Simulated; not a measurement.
# Collinear magnetic orders of CrCuO2

A self-consistent run ends on one state, which hangs on the start. Several orders of CrCuO2 are therefore started and their energies compared.

Program: an electronic-structure code. Level of theory: PBEsol with U = 3.5 eV on Cr d and U = 6 eV on Cu d; plane-wave spin-polarised DFT, collinear, default PAW files, self-consistent single point. Results are calculated unless marked as measured.

Most raw output is cut from this account.

### 1. Starting point

Symmetry: R-3m, No. 166, trigonal system. The conventional cell has a = 2.973 Å, b = 2.973 Å, c = 17.100 Å, α = 90.00°, β = 90.00°, γ = 120.00°. Cr has 6 O at 1.99 Å nearest. Nearest to Cu lie 2 O at 1.85 Å. O has 1 Cu at 1.85 Å and 3 Cr at 1.99 Å nearest. Farther neighbours and most contacts between anions are not listed.

### 2. Order 1, typed as ferro ++

The density is converged from the given moments; the state reached depends on that start.

All moments start parallel, the simplest order.

Input file input.yaml:

```yaml
crystal:
  lattice:
    - [1.4867, 0.8583466452, 5.7]
    - [-1.4867, 0.8583466452, 5.7]
    - [0.0, -1.7166932904, 5.7]
  atoms:
    - { symbol: Cr, position: [0.5, 0.5, 0.5], spin: 3.0 }
    - { symbol: Cu, position: [0.0, 0.0, 0.0], spin: 1.0 }
    - { symbol: O, position: [0.10792, 0.10792, 0.10792] }
    - { symbol: O, position: [0.89208, 0.89208, 0.89208] }
magnetization:
  spin_polarized: true
kpoints:
  mp_grid: { grid: [10, 10, 10] }
hamiltonian:
  xc: pbesol
  hubbard:
    sites:
      - { species: Cr, l: d, u_eff: 3.5 }
      - { species: Cu, l: d, u_eff: 6.0 }
scf:
  occupations: { method: fermi_dirac, width: 0.1 }
checkpoint:
  write: ground.run
  compress: false
  write_wavefunctions: false
  write_every: 100000
output:
  write_density: true
  write_potential: true
  elf: true
  volumetric_format: npy
```

Command:

```sh
$ dft run input.yaml --threads 4 --pin off --max-ram 8192MiB --backend cpu --events-out ev --progress --plain --runs-dir out
```

Wall time 5.5 s (4 threads of Intel Xeon 6975P-C (Granite Rapids), shared host); peak memory 0.64 GiB.

Site moment by atom:

| atom | site moment (μB) |
| --- | --- |
| Cr1 | 2.48 |
| Cu2 | 0.00 |
| O3 | -0.04 |
| O4 | -0.04 |

The run ends ferromagnetic, with moments up to 2.48 μB; some typed moments fell under 0.15 μB.

Spin density in the ac plane of the conventional cell at fractional y = 0.000, with atoms of Cr and Cu and O within 0.2 Å of it.

Ten even steps from '_' (-0.1 e/Å³) to '@' (3.1 e/Å³), each cell a mean:
```
____________________________
____________________________
____________________________
____________________________
____________________________
____________________________
____________________________
____________________________
____________________________
____________________________
..________________________..
@@##--..______________::==%%
##++::..______________..--++
____________________________
____________________________
____________________________
____________________________
____________________________
____________________________
____________________________
____________________________
____________________________
____________________________
____________________________
```
Columns run along a (3.0 Å), rows up along c (17.1 Å), edges of the conventional cell, whose origin can differ from the input's. Atoms in or near the plane, at fractional coordinates: Cr at (0.00, 0.50), Cu at (0.00, 0.00), O at (0.00, 0.11), O at (0.00, 0.89).

Valence density in the ac plane of the conventional cell at fractional y = 0.000, with atoms of Cr and Cu and O within 0.2 Å of it. It is the smooth field of the valence electrons, not physical close to the nuclei.

Ten steps, logarithmic in the rise over the least value, from '_' (0 e/Å³) to '@' (35 e/Å³), each cell a mean:
```
%%##++--..__________..--**%%
==--::..____________..::----
****++--....______..::--++**
----::................::::--
________......::......______
__________..........________
____________________________
__________..........________
__________..........________
____________________________
::::......................::
%%##**--............::==**##
##**++--............::--++**
....____..............____..
____________________________
__________..........________
__________..........________
______________..____________
________......::....________
________....::::......______
====--::..............::--==
**++==--..________..::--++**
----::..____________....::--
@@@@**==..__________::==##@@
```
Columns run along a (3.0 Å), rows up along c (17.1 Å), edges of the conventional cell, whose origin can differ from the input's. Atoms in or near the plane, at fractional coordinates: Cr at (0.00, 0.50), Cu at (0.00, 0.00), O at (0.00, 0.11), O at (0.00, 0.89).

ELF in the ac plane of the conventional cell at fractional y = 0.000, with atoms of Cr and Cu and O within 0.2 Å of it. It is the smooth field of the valence electrons, not physical close to the nuclei.

Values, 24 rows by 14 columns, each cell a mean:
```
0.46 0.39 0.28 0.20 0.16 0.14 0.11 0.10 0.12 0.14 0.17 0.21 0.29 0.41
0.54 0.54 0.51 0.43 0.30 0.17 0.08 0.05 0.09 0.19 0.34 0.45 0.51 0.53
0.50 0.62 0.76 0.76 0.56 0.29 0.12 0.09 0.15 0.34 0.63 0.78 0.74 0.59
0.59 0.58 0.52 0.38 0.22 0.15 0.18 0.21 0.18 0.16 0.25 0.42 0.54 0.59
0.09 0.09 0.10 0.13 0.18 0.22 0.26 0.27 0.25 0.21 0.16 0.11 0.09 0.09
0.03 0.04 0.08 0.19 0.34 0.47 0.56 0.59 0.54 0.44 0.28 0.14 0.06 0.03
0.04 0.05 0.06 0.10 0.14 0.19 0.22 0.23 0.22 0.18 0.13 0.08 0.06 0.04
0.10 0.10 0.12 0.14 0.16 0.17 0.18 0.18 0.17 0.17 0.15 0.13 0.12 0.10
0.09 0.10 0.11 0.13 0.14 0.15 0.16 0.16 0.16 0.15 0.14 0.12 0.10 0.09
0.06 0.06 0.08 0.12 0.19 0.26 0.30 0.31 0.29 0.24 0.16 0.10 0.07 0.06
0.28 0.23 0.17 0.19 0.32 0.47 0.57 0.61 0.56 0.44 0.26 0.15 0.18 0.24
0.85 0.79 0.64 0.39 0.19 0.18 0.23 0.25 0.22 0.17 0.23 0.46 0.67 0.81
0.76 0.68 0.52 0.30 0.19 0.24 0.33 0.36 0.31 0.23 0.20 0.35 0.55 0.70
0.17 0.14 0.12 0.16 0.31 0.47 0.57 0.59 0.55 0.45 0.29 0.16 0.13 0.15
0.05 0.06 0.07 0.10 0.15 0.19 0.22 0.23 0.21 0.18 0.14 0.10 0.07 0.06
0.10 0.10 0.12 0.14 0.15 0.17 0.18 0.18 0.17 0.16 0.15 0.13 0.12 0.10
0.09 0.09 0.11 0.13 0.14 0.15 0.16 0.16 0.16 0.15 0.14 0.12 0.10 0.09
0.03 0.03 0.06 0.10 0.18 0.25 0.31 0.32 0.30 0.24 0.16 0.09 0.05 0.03
0.03 0.04 0.08 0.17 0.32 0.45 0.54 0.57 0.53 0.44 0.30 0.16 0.08 0.04
0.17 0.15 0.12 0.11 0.14 0.17 0.21 0.22 0.20 0.16 0.13 0.12 0.13 0.16
0.65 0.67 0.65 0.52 0.31 0.18 0.17 0.18 0.16 0.19 0.36 0.56 0.66 0.66
0.53 0.64 0.76 0.75 0.56 0.30 0.12 0.08 0.14 0.34 0.62 0.77 0.75 0.61
0.42 0.41 0.37 0.31 0.22 0.14 0.08 0.06 0.09 0.15 0.24 0.33 0.38 0.41
0.63 0.52 0.34 0.22 0.18 0.15 0.12 0.11 0.13 0.16 0.19 0.24 0.38 0.55
```
Columns run along a (3.0 Å), rows up along c (17.1 Å), edges of the conventional cell, whose origin can differ from the input's. Atoms in or near the plane, at fractional coordinates: Cr at (0.00, 0.50), Cu at (0.00, 0.00), O at (0.00, 0.11), O at (0.00, 0.89).

### 3. Order 2, typed as antiferro q=(0,0,1/2) +−+−

Wavevectors q are in fractions of the reciprocal vectors of the first cell as typed.

Now an order with opposed moments, at the same cutoff and smearing.

To compare like with like, the orbital state of the lowest run so far is carried over.

The cell is doubled to 8 atoms to hold this order.

Input file input.yaml:

```yaml
crystal:
  lattice:
    - [1.4867, 0.8583466452, 5.7]
    - [-1.4867, 0.8583466452, 5.7]
    - [0.0, -3.4333865808, 11.4]
  atoms:
    - { symbol: Cr, position: [0.5, 0.5, 0.25], spin: 3.0 }
    - { symbol: Cr, position: [0.5, 0.5, 0.75], spin: -3.0 }
    - { symbol: Cu, position: [0.0, 0.0, 0.0], spin: 1.0 }
    - { symbol: Cu, position: [0.0, 0.0, 0.5], spin: -1.0 }
    - { symbol: O, position: [0.10792, 0.10792, 0.05396] }
    - { symbol: O, position: [0.10792, 0.10792, 0.55396] }
    - { symbol: O, position: [0.89208, 0.89208, 0.44604] }
    - { symbol: O, position: [0.89208, 0.89208, 0.94604] }
magnetization:
  spin_polarized: true
kpoints:
  mp_grid: { grid: [10, 10, 5] }
hamiltonian:
  xc: pbesol
  hubbard:
    occupation_matrices:
      a0_more:
        matrix:
          - [0.9883, 0.0, 0.0, 0.0, 0.0]
          - [0.0, 0.5821, 0.0, 0.0, -0.3105]
          - [0.0, 0.0, 0.5821, -0.3105, 0.0]
          - [0.0, 0.0, -0.3105, 0.7482, 0.0]
          - [0.0, -0.3105, 0.0, 0.0, 0.7482]
      a0_less:
        matrix:
          - [0.0691, 0.0, 0.0, 0.0, 0.0]
          - [0.0, 0.1712, 0.0, 0.0, 0.0726]
          - [0.0, 0.0, 0.1712, 0.0726, 0.0]
          - [0.0, 0.0, 0.0726, 0.1438, 0.0]
          - [0.0, 0.0726, 0.0, 0.0, 0.1438]
      a1_more:
        matrix:
          - [0.8998, 0.0, 0.0, 0.0, 0.0]
          - [0.0, 0.996, 0.0, 0.0, 0.0]
          - [0.0, 0.0, 0.996, 0.0, 0.0]
          - [0.0, 0.0, 0.0, 0.9962, 0.0]
          - [0.0, 0.0, 0.0, 0.0, 0.9962]
      a1_less:
        matrix:
          - [0.8993, 0.0, 0.0, 0.0, 0.0]
          - [0.0, 0.9938, 0.0, 0.0, 0.0004]
          - [0.0, 0.0, 0.9938, 0.0004, 0.0]
          - [0.0, 0.0, 0.0004, 0.9961, 0.0]
          - [0.0, 0.0004, 0.0, 0.0, 0.9961]
    sites:
      - { site: 0, l: d, u_eff: 3.5, starting_ns: [{ spin: up, occupation_matrix: a0_more }, { spin: down, occupation_matrix: a0_less }] }
      - { site: 1, l: d, u_eff: 3.5, starting_ns: [{ spin: up, occupation_matrix: a0_less }, { spin: down, occupation_matrix: a0_more }] }
      - { site: 2, l: d, u_eff: 6.0, starting_ns: [{ spin: up, occupation_matrix: a1_more }, { spin: down, occupation_matrix: a1_less }] }
      - { site: 3, l: d, u_eff: 6.0, starting_ns: [{ spin: up, occupation_matrix: a1_less }, { spin: down, occupation_matrix: a1_more }] }
scf:
  occupations: { method: fermi_dirac, width: 0.1 }
  lower_state_search: "off"
checkpoint:
  write: ground.run
  compress: false
  write_wavefunctions: false
  write_every: 100000
```

Wall time 13 s (4 threads); peak memory 1.3 GiB; 52 s of CPU time.

Site moment by atom:

| atom | site moment (μB) |
| --- | --- |
| Cr1 | 2.45 |
| Cr2 | -2.45 |
| Cu3 | 0.00 |
| Cu4 | 0.00 |
| O5 | -0.01 |
| O6 | 0.01 |
| O7 | -0.01 |
| O8 | 0.01 |

The run ends antiferromagnetic, with moments up to 2.45 μB; some typed moments fell under 0.15 μB, 1.04 meV an atom above the first run in free energy.

### 4. Start 3: antiferro q=(0,1/2,1/2) +−+−

The shells start from the occupation matrices of the lowest run so far, in the hope that the orders share one orbital state.

The cell is doubled to 8 atoms to hold this order.

This run holds the same structure in another cell (b 5.953 → 11.906 Å, c 11.906 → 11.529 Å, α 28.9 → 14.5°, β 28.9 → 25.3°).

input.yaml: that of step 3 with these lines changed.

```diff
@@ -3,13 +3,13 @@
     - [1.4867, 0.8583466452, 5.7]
-    - [-1.4867, 0.8583466452, 5.7]
-    - [0.0, -3.4333865808, 11.4]
+    - [-2.9734, 1.7166932904, 11.4]
+    - [-1.4867, -0.8583466452, 11.4]
   atoms:
-    - { symbol: Cr, position: [0.5, 0.5, 0.25], spin: 3.0 }
-    - { symbol: Cr, position: [0.5, 0.5, 0.75], spin: -3.0 }
+    - { symbol: Cr, position: [0.5, 0.0, 0.5], spin: 3.0 }
+    - { symbol: Cr, position: [0.5, 0.5, 0.5], spin: -3.0 }
     - { symbol: Cu, position: [0.0, 0.0, 0.0], spin: 1.0 }
-    - { symbol: Cu, position: [0.0, 0.0, 0.5], spin: -1.0 }
-    - { symbol: O, position: [0.10792, 0.10792, 0.05396] }
-    - { symbol: O, position: [0.10792, 0.10792, 0.55396] }
-    - { symbol: O, position: [0.89208, 0.89208, 0.44604] }
-    - { symbol: O, position: [0.89208, 0.89208, 0.94604] }
+    - { symbol: Cu, position: [0.0, 0.5, 0.0], spin: -1.0 }
+    - { symbol: O, position: [0.10792, 0.0, 0.10792] }
+    - { symbol: O, position: [0.10792, 0.5, 0.10792] }
+    - { symbol: O, position: [0.89208, 0.0, 0.89208] }
+    - { symbol: O, position: [0.89208, 0.5, 0.89208] }
 magnetization:
@@ -17,3 +17,3 @@
 kpoints:
-  mp_grid: { grid: [10, 10, 5] }
+  mp_grid: { grid: [10, 5, 10] }
 hamiltonian:
```

The job ended after 11 s (4 threads; peak memory 1.4 GiB).

Site moment by atom:

| atom | site moment (μB) |
| --- | --- |
| Cr1 | 2.45 |
| Cr2 | -2.45 |
| Cu3 | 0.01 |
| Cu4 | -0.01 |
| O5 | 0.01 |
| O6 | -0.01 |
| O7 | 0.01 |
| O8 | -0.01 |

The run ends antiferromagnetic, with moments up to 2.45 μB; some typed moments fell under 0.15 μB, 1.02 meV an atom above the first run in free energy.

### 5. Order 4, typed as antiferro q=(0,1/2,1/2) +−−+

To compare like with like, the orbital state of the lowest run so far is carried over.

This order needs a doubled cell of 8 atoms.

input.yaml: that of step 4 with these lines changed.

```diff
@@ -8,4 +8,4 @@
     - { symbol: Cr, position: [0.5, 0.5, 0.5], spin: -3.0 }
-    - { symbol: Cu, position: [0.0, 0.0, 0.0], spin: 1.0 }
-    - { symbol: Cu, position: [0.0, 0.5, 0.0], spin: -1.0 }
+    - { symbol: Cu, position: [0.0, 0.0, 0.0], spin: -1.0 }
+    - { symbol: Cu, position: [0.0, 0.5, 0.0], spin: 1.0 }
     - { symbol: O, position: [0.10792, 0.0, 0.10792] }
@@ -53,4 +53,4 @@
       - { site: 1, l: d, u_eff: 3.5, starting_ns: [{ spin: up, occupation_matrix: a0_less }, { spin: down, occupation_matrix: a0_more }] }
-      - { site: 2, l: d, u_eff: 6.0, starting_ns: [{ spin: up, occupation_matrix: a1_more }, { spin: down, occupation_matrix: a1_less }] }
-      - { site: 3, l: d, u_eff: 6.0, starting_ns: [{ spin: up, occupation_matrix: a1_less }, { spin: down, occupation_matrix: a1_more }] }
+      - { site: 2, l: d, u_eff: 6.0, starting_ns: [{ spin: up, occupation_matrix: a1_less }, { spin: down, occupation_matrix: a1_more }] }
+      - { site: 3, l: d, u_eff: 6.0, starting_ns: [{ spin: up, occupation_matrix: a1_more }, { spin: down, occupation_matrix: a1_less }] }
 scf:
```

Elapsed: 11 s, on 4 threads; peak memory 1.4 GiB; 42 s of CPU time.

The run ends antiferromagnetic, with moments up to 2.45 μB; some typed moments fell under 0.15 μB, 1.02 meV an atom above the first run in free energy.

### 6. Start 5: antiferro q=(1/2,1/2,1/2) +−+−

The shells start from the occupation matrices of the lowest run so far, in the hope that the orders share one orbital state.

This order needs a doubled cell of 8 atoms.

This run holds the same structure in another cell (a 5.953 → 11.906 Å, b 11.906 → 11.529 Å, α 14.5 → 14.8°, β 25.3 → 14.5°, γ 28.9 → 14.5°).

Input file input.yaml:

```yaml
crystal:
  lattice:
    - [2.9734, 1.7166932904, 11.4]
    - [0.0, 1.7166932904, 11.4]
    - [1.4867, -0.8583466452, 11.4]
  atoms:
    - { symbol: Cr, position: [0.75, 0.5, 0.5], spin: 3.0 }
    - { symbol: Cr, position: [0.25, 0.5, 0.5], spin: -3.0 }
    - { symbol: Cu, position: [0.0, 0.0, 0.0], spin: 1.0 }
    - { symbol: Cu, position: [0.5, 0.0, 0.0], spin: -1.0 }
    - { symbol: O, position: [0.94604, 0.10792, 0.10792] }
    - { symbol: O, position: [0.44604, 0.10792, 0.10792] }
    - { symbol: O, position: [0.55396, 0.89208, 0.89208] }
    - { symbol: O, position: [0.05396, 0.89208, 0.89208] }
magnetization:
  spin_polarized: true
kpoints:
  mp_grid: { grid: [5, 10, 10] }
hamiltonian:
  xc: pbesol
  hubbard:
    occupation_matrices:
      a0_more:
        matrix:
          - [0.9883, 0.0, 0.0, 0.0, 0.0]
          - [0.0, 0.5821, 0.0, 0.0, -0.3105]
          - [0.0, 0.0, 0.5821, -0.3105, 0.0]
          - [0.0, 0.0, -0.3105, 0.7482, 0.0]
          - [0.0, -0.3105, 0.0, 0.0, 0.7482]
      a0_less:
        matrix:
          - [0.0691, 0.0, 0.0, 0.0, 0.0]
          - [0.0, 0.1712, 0.0, 0.0, 0.0726]
          - [0.0, 0.0, 0.1712, 0.0726, 0.0]
          - [0.0, 0.0, 0.0726, 0.1438, 0.0]
          - [0.0, 0.0726, 0.0, 0.0, 0.1438]
      a1_more:
        matrix:
          - [0.8998, 0.0, 0.0, 0.0, 0.0]
          - [0.0, 0.996, 0.0, 0.0, 0.0]
          - [0.0, 0.0, 0.996, 0.0, 0.0]
          - [0.0, 0.0, 0.0, 0.9962, 0.0]
          - [0.0, 0.0, 0.0, 0.0, 0.9962]
      a1_less:
        matrix:
          - [0.8993, 0.0, 0.0, 0.0, 0.0]
          - [0.0, 0.9938, 0.0, 0.0, 0.0004]
          - [0.0, 0.0, 0.9938, 0.0004, 0.0]
          - [0.0, 0.0, 0.0004, 0.9961, 0.0]
          - [0.0, 0.0004, 0.0, 0.0, 0.9961]
    sites:
      - { site: 0, l: d, u_eff: 3.5, starting_ns: [{ spin: up, occupation_matrix: a0_more }, { spin: down, occupation_matrix: a0_less }] }
      - { site: 1, l: d, u_eff: 3.5, starting_ns: [{ spin: up, occupation_matrix: a0_less }, { spin: down, occupation_matrix: a0_more }] }
      - { site: 2, l: d, u_eff: 6.0, starting_ns: [{ spin: up, occupation_matrix: a1_more }, { spin: down, occupation_matrix: a1_less }] }
      - { site: 3, l: d, u_eff: 6.0, starting_ns: [{ spin: up, occupation_matrix: a1_less }, { spin: down, occupation_matrix: a1_more }] }
scf:
  occupations: { method: fermi_dirac, width: 0.1 }
  lower_state_search: "off"
checkpoint:
  write: ground.run
  compress: false
  write_wavefunctions: false
  write_every: 100000
```

Elapsed: 5.8 s, on 4 threads; peak memory 0.8 GiB; 22 s of CPU time.

The run ends antiferromagnetic, with moments up to 2.48 μB; some typed moments fell under 0.15 μB, 0.196 meV an atom below the first run in free energy.

### 7. Start 6: ferri +−

To compare like with like, the orbital state of the lowest run so far is carried over.

Input file input.yaml:

```yaml
crystal:
  lattice:
    - [1.4867, 0.8583466452, 5.7]
    - [-1.4867, 0.8583466452, 5.7]
    - [0.0, -1.7166932904, 5.7]
  atoms:
    - { symbol: Cr, position: [0.5, 0.5, 0.5], spin: 3.0 }
    - { symbol: Cu, position: [0.0, 0.0, 0.0], spin: -1.0 }
    - { symbol: O, position: [0.10792, 0.10792, 0.10792] }
    - { symbol: O, position: [0.89208, 0.89208, 0.89208] }
magnetization:
  spin_polarized: true
kpoints:
  mp_grid: { grid: [10, 10, 10] }
hamiltonian:
  xc: pbesol
  hubbard:
    occupation_matrices:
      a0_more:
        matrix:
          - [0.9882, 0.0, 0.0, 0.0, 0.0]
          - [0.0, 0.5816, 0.0, 0.0, -0.3108]
          - [0.0, 0.0, 0.5816, -0.3108, 0.0]
          - [0.0, 0.0, -0.3108, 0.7482, 0.0]
          - [0.0, -0.3108, 0.0, 0.0, 0.7482]
      a0_less:
        matrix:
          - [0.0694, 0.0, 0.0, 0.0, 0.0]
          - [0.0, 0.1713, 0.0, 0.0, 0.0727]
          - [0.0, 0.0, 0.1713, 0.0727, 0.0]
          - [0.0, 0.0, 0.0727, 0.144, 0.0]
          - [0.0, 0.0727, 0.0, 0.0, 0.144]
      a1_more:
        matrix:
          - [0.8995, 0.0, 0.0, 0.0, 0.0]
          - [0.0, 0.9949, 0.0, 0.0, 0.0002]
          - [0.0, 0.0, 0.9949, 0.0002, 0.0]
          - [0.0, 0.0, 0.0002, 0.9961, 0.0]
          - [0.0, 0.0002, 0.0, 0.0, 0.9961]
      a1_less:
        matrix:
          - [0.8995, 0.0, 0.0, 0.0, 0.0]
          - [0.0, 0.9949, 0.0, 0.0, 0.0002]
          - [0.0, 0.0, 0.9949, 0.0002, 0.0]
          - [0.0, 0.0, 0.0002, 0.9961, 0.0]
          - [0.0, 0.0002, 0.0, 0.0, 0.9961]
    sites:
      - { site: 0, l: d, u_eff: 3.5, starting_ns: [{ spin: up, occupation_matrix: a0_more }, { spin: down, occupation_matrix: a0_less }] }
      - { site: 1, l: d, u_eff: 6.0, starting_ns: [{ spin: up, occupation_matrix: a1_less }, { spin: down, occupation_matrix: a1_more }] }
scf:
  occupations: { method: fermi_dirac, width: 0.1 }
  lower_state_search: "off"
checkpoint:
  write: ground.run
  compress: false
  write_wavefunctions: false
  write_every: 100000
```

Elapsed: 3.4 s, on 4 threads; peak memory 0.62 GiB; 12 s of CPU time.

The run ends ferromagnetic, with moments up to 2.48 μB; some typed moments fell under 0.15 μB.

[end of part 1 of 2]

[Logs and program files are shortened in this print: banners, set-up blocks, solver, clock and traceback lines can be left out without a mark of their own.]

[Logs are printed without paths, hosts, clocks, repeated set-up lines and the standing remarks that a program may print on its own settings, such as how far it seeks lower states.]

[Hosts, paths, dates, database ids (printed as entryN), source tags and the programs' standing remarks are cut or masked in the printed files.]

[Where a cell is said to come from a database of computed structures, the database is the Materials Project.]
